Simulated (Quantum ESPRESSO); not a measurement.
# GaN: pressure against volume, fitted and tested on a withheld row

System: GaN, 1 Ga and 1 N in the cell, space group F-43m. From the study “GaN (F-43m): from strain to phonon shift”.

Method: DFT LDA, scalar-relativistic, plane waves, JTH PAW pseudopotentials (Quantum ESPRESSO 7.5). Settings shared by all rows: cutoff 60 Ry, 12×12×12 k-mesh, fixed occupations, SCF threshold 1.00e-12 Ry.

Each row is one run; the cell is scaled evenly and the fractional positions agree within 0.0002.

Results; the value marked ? is withheld (times on 4 MPI ranks of AMD EPYC 9R14 (Zen 4), shared host):

| volume (Å³/atom) | pressure (GPa) | time |
| --- | --- | --- |
| 10.391 | 14.66 | 4.5 s |
| 10.723 | 6.89 | 4.6 s |
| 11.054 | 0.27 | 4.8 s |
| 11.386 | ? | 5 s |
| 11.717 | -10.15 | 5.1 s |

Q: What pressure should the row at volume = 11.386 Å³/atom hold? Fit a suitable law to the other rows.

**Law.** The bulk modulus is B = −dP/d ln V, and it changes with volume, so the pressure is fitted as a parabola in u = ln(V/11.054). In symbols, P = c0 + c1 u + c2 u², with pressure in GPa.

**Fit.** Least squares on 4 rows gives c0 = 0.25898, c1 = -204.895 and c2 = 450.282.

| volume (Å³/atom) | u | computed | fit | computed − fit |
| --- | --- | --- | --- | --- |
| 10.391 | -0.061852 | 14.66 | 14.655 | 0.005 |
| 10.723 | -0.030401 | 6.89 | 6.904 | -0.014 |
| 11.054 | 0 | 0.27 | 0.259 | 0.011 |
| 11.717 | 0.058248 | -10.15 | -10.148 | -0.002 |

At V = 11.054, where u = 0, the slope gives B = −dP/d ln V = 205 GPa. The fit crosses zero pressure at u = 0.00127, V = 11.07 Å³/atom.

**Prediction.** At volume = 11.386 Å³/atom, u = 0.029592, so the law predicts -5.410 GPa. The computed value is -5.36 GPa, 0.050 above the prediction (0.9 % of it). The row lies between fitted rows, so this is an interpolation.

[Hosts, paths, dates, database ids (printed as entryN), source tags and the programs' standing remarks are cut or masked in the printed files.]
